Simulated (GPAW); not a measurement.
Entries from a set of simulations; values are calculated unless marked as measured.

```
C K ELNES/XANES of Ta vacancy in TaC from DFT
1.0
     0.00000    4.44600    4.44600
     4.44600    0.00000    4.44600
     4.44600    4.44600    0.00000
Ta C
7 8
Direct
  0.00000 0.00000 0.50000
  0.00000 0.50000 0.00000
  0.50000 0.00000 0.00000
  0.00000 0.50000 0.50000
  0.50000 0.00000 0.50000
  0.50000 0.50000 0.00000
  0.50000 0.50000 0.50000
  0.25000 0.25000 0.25000
  0.25274 0.25274 0.74726
  0.25274 0.74726 0.25274
  0.74726 0.25274 0.25274
  0.25274 0.74726 0.74726
  0.74726 0.25274 0.74726
  0.74726 0.74726 0.25274
  0.75000 0.75000 0.75000
# method: X-ray absorption from dipole matrix elements to empty bands, plane-wave PAW PBE (and 2 further levels or steps)
# program: GPAW 26.7.0
# settings of one run: absorber element C, edge K, core hole XCH, cutoff 400 eV, 3×3×3 k-mesh, smearing width 0.1 eV, collinear spin, charge keyword -1 e, hole distance 6.288 Å, k mesh spectrum 4×4×4, empty bands 119, core width tabulated 0.0868 eV, starting moments on C, summing to 0.9 μB
# cost: 5 runs, 6.3 min in all on 4 MPI ranks of Intel Xeon 6975P-C (Granite Rapids), shared host (the runs of this entry)
# notes: The database entry behind the starting cell differs from later determinations by our own check (0.1 to 0.3 % short, probably kX units). The holes are only 6.3 Å apart, so the shape is probably not converged with cell size; no larger cell was run here. The mesh is coarse (0.31 Å⁻¹ between points), so small maxima may be mesh ripples.
# absorber and edge: C K, atom 12 of the ground-state input (counted from 1)
# surroundings: 1 Ta at 2.20 Å and 4 Ta at 2.22 Å (square pyramidal)
# highest intensity below 16 eV: 3.0 eV above the zero, height 1.86
# photon energy of the zero (spin-polarised hole, raw): 281.5 eV (uncertain by a few eV)
```

[Logs are printed without paths, hosts, clocks, repeated set-up lines and the standing remarks that a program may print on its own settings, such as how far it seeks lower states.]

[Hosts, paths, dates, database ids (printed as entryN), source tags and the programs' standing remarks are cut or masked in the printed files.]

[Lists of maxima count a maximum above −3 eV only where it reaches 4 % of the highest in the window and stands out from its surroundings by 2 % of it (1.5 % where it reaches 55 %); shoulders and weaker maxima are passed over, and of the rest the first, up to two pre-edge ones and the few strongest are named.]
